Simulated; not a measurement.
# Te (P3_121, 3 atoms in the cell): energy less the reference against volume, fitted and tested on a withheld row

The database entry behind the starting cell differs from later determinations by our own check (inner coordinate of an old entry), so it need not match the best structure at ambient conditions.

System: Te (P3_121, 3 atoms in the cell), 3 Te in the cell. From the study “Phonons of Te (P3_121, 3 atoms in the cell) against volume”.

Method: DFT PBEsol, scalar-relativistic, plane waves, PAW; PAW set soft_1. Settings shared by all rows: cutoff 420 eV. Spin-orbit coupling is left out, which can matter for the heavy elements here. The PAW files were made for PBE; the program adapts parts of them to the functional of the run, but their partial waves stay those of PBE, an approximation that was not tested in this session. Only the zone centre was solved, so an instability at another wavevector cannot show here.

Each row is one cell with its response, relaxed at fixed volume as far as symmetry leaves anything free; energies are extrapolated to zero smearing, and E0 is that at rest; shape and atoms are relaxed in each cell where symmetry leaves them free; all runs use 12×12×8 k points and Methfessel-Paxton smearing of 0.2 eV.

Computed values, one withheld:

| volume (Å³/atom) | energy less the reference (meV/atom) |
| --- | --- |
| 28.844 | 43.57 |
| 29.485 | ? |
| 30.126 | 13.99 |
| 30.767 | 5.82 |
| 31.408 | 1.35 |
| 31.728 | 0.32 |
| 32.049 | 0.00 |
| 32.69 | 1.26 |
| 33.331 | 4.68 |
| 33.972 | 9.89 |

Q: What energy less the reference should the row at volume = 29.485 Å³/atom hold? Fit a suitable law to the other rows.

**Law.** Energy against volume follows the Birch–Murnaghan form, which is a polynomial in the Eulerian strain: third order, a cubic in t = (V/31.728)^(−2/3) − 1. In symbols, E = c0 + c1 t + c2 t² + c3 t³, with energy less the reference in meV/atom.

**Fit.** Least squares on 9 rows gives c0 = 0.34086, c1 = 101.436, c2 = 7671.11 and c3 = 12695.1.

| volume (Å³/atom) | t | computed | fit | computed − fit |
| --- | --- | --- | --- | --- |
| 28.844 | 0.065593 | 43.57 | 43.582 | -0.012 |
| 30.126 | 0.035144 | 13.99 | 13.931 | 0.059 |
| 30.767 | 0.020716 | 5.82 | 5.847 | -0.027 |
| 31.408 | 0.0067808 | 1.35 | 1.385 | -0.035 |
| 31.728 | 0 | 0.32 | 0.341 | -0.021 |
| 32.049 | -0.0066885 | 0.00 | 0.002 | -0.002 |
| 32.69 | -0.019716 | 1.26 | 1.226 | 0.034 |
| 33.331 | -0.032325 | 4.68 | 4.649 | 0.031 |
| 33.972 | -0.044536 | 9.89 | 9.917 | -0.027 |

The slope vanishes at t = -0.006724, so the minimum lies at V = 31.728 × (1 + t)^(−3/2) = 32.05 Å³/atom. There B = V d²E/dV² = (4/9)(1 + t)² (d²E/dt²) / V = 32.5 GPa.

**Prediction.** At volume = 29.485 Å³/atom, t = 0.050093, so the law predicts 26.267 meV/atom. The computed value is 26.36 meV/atom, 0.093 above the prediction. The row lies between fitted rows, so this is an interpolation. The miss is 3 times the rms residual of the fit, 0.031.

Measured cost of this study's runs, whether or not they are used above (PBEsol, Te, 3 atoms, cutoff 420 eV), all on 4 threads of Arm Neoverse N1, shared host:

| run | k-mesh | runs | wall time |
| --- | --- | --- | --- |
| cell relaxation | 9×9×6 | 1 | 46 s |
| cell relaxation | 12×12×8 | 11 | 37 to 93 s each |
| DFPT phonons | 12×12×8 | 10 | 2.4 to 2.9 min each |

[Hosts, paths, dates, database ids (printed as entryN), source tags and the programs' standing remarks are cut or masked in the printed files.]
